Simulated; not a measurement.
# Calculated records

**A frame of liquid (K,Li)2CO3 from 900 K (180 atoms): geometry optimisation**

The cell holds 180 atoms: 30 C, 90 O, 23 K and 37 Li. Cell: a = 13.627 Å, b = 13.627 Å, c = 13.627 Å, α = 90.0°, β = 90.0°, γ = 90.0°. 23 K+, 37 Li+, 30 CO3 2- placed at random, at 1.94 g/cm^3; overlaps pushed apart, then 10 ps at 1300 K with harmonic planar carbonate ions with charges +1 on C and -1 on O; Joung-Cheatham ions (J. Phys. Chem. B 112, 9020 (2008)); charges of ions scaled by 0.8. Snapshot after 20 ps at 900 K and fixed volume. The density is a measured one.; then relaxed.

- method: Kohn-Sham DFT, PBE, PAW (set soft_2), plane waves
- program: unnamed code
- settings of one run: cutoff 420 eV, 1×1×1 k-mesh, Gaussian occupations, smearing width 0.025 eV, threads 4, repeats 1×1×1
- cost: 4 runs, 41 min in all on 4 threads of Intel Xeon Platinum 8488C (Sapphire Rapids), shared host (the runs of this entry)
- notes: One k-point samples the zone, so gaps and level spacings can miss the band edges. Filled and empty levels are parted by 3.83 eV (at Γ alone); a semilocal functional tends to put such gaps too low. In a disordered cell it changes from sample to sample and from frame to frame. Only the Γ point is sampled, in a cell whose shortest periodic width is 14 Å.
- energy change in the relaxation: -229.8 meV/atom
- r.m.s. displacement: 0.926 Å
- largest displacement: 3.353 Å
- free energy per atom: -564.6926 eV/atom
- pressure: -0.06064 GPa
- r.m.s. force component: 0.00569 eV/Å
- spacing of highest filled and lowest empty level: 3.832 eV
- wall time of the 3 DFT runs: 41 min

Relaxation lowers the energy by 230 meV/atom and moves atoms by 0.93 Å r.m.s.; the r.m.s. force component goes from 2.4 to 0.0057 eV/Å, the pressure goes from 5.8 to -0.061 GPa, and the gap from 2.10 to 3.83 eV. By the final cutoffs 64 of 371 bonded pairs parted and 80 joined. First to last step the energy falls by 41.358 eV; the largest move, 3.35 Å, is that of K127.

[Hosts, paths, dates, database ids (printed as entryN), source tags and the programs' standing remarks are cut or masked in the printed files.]
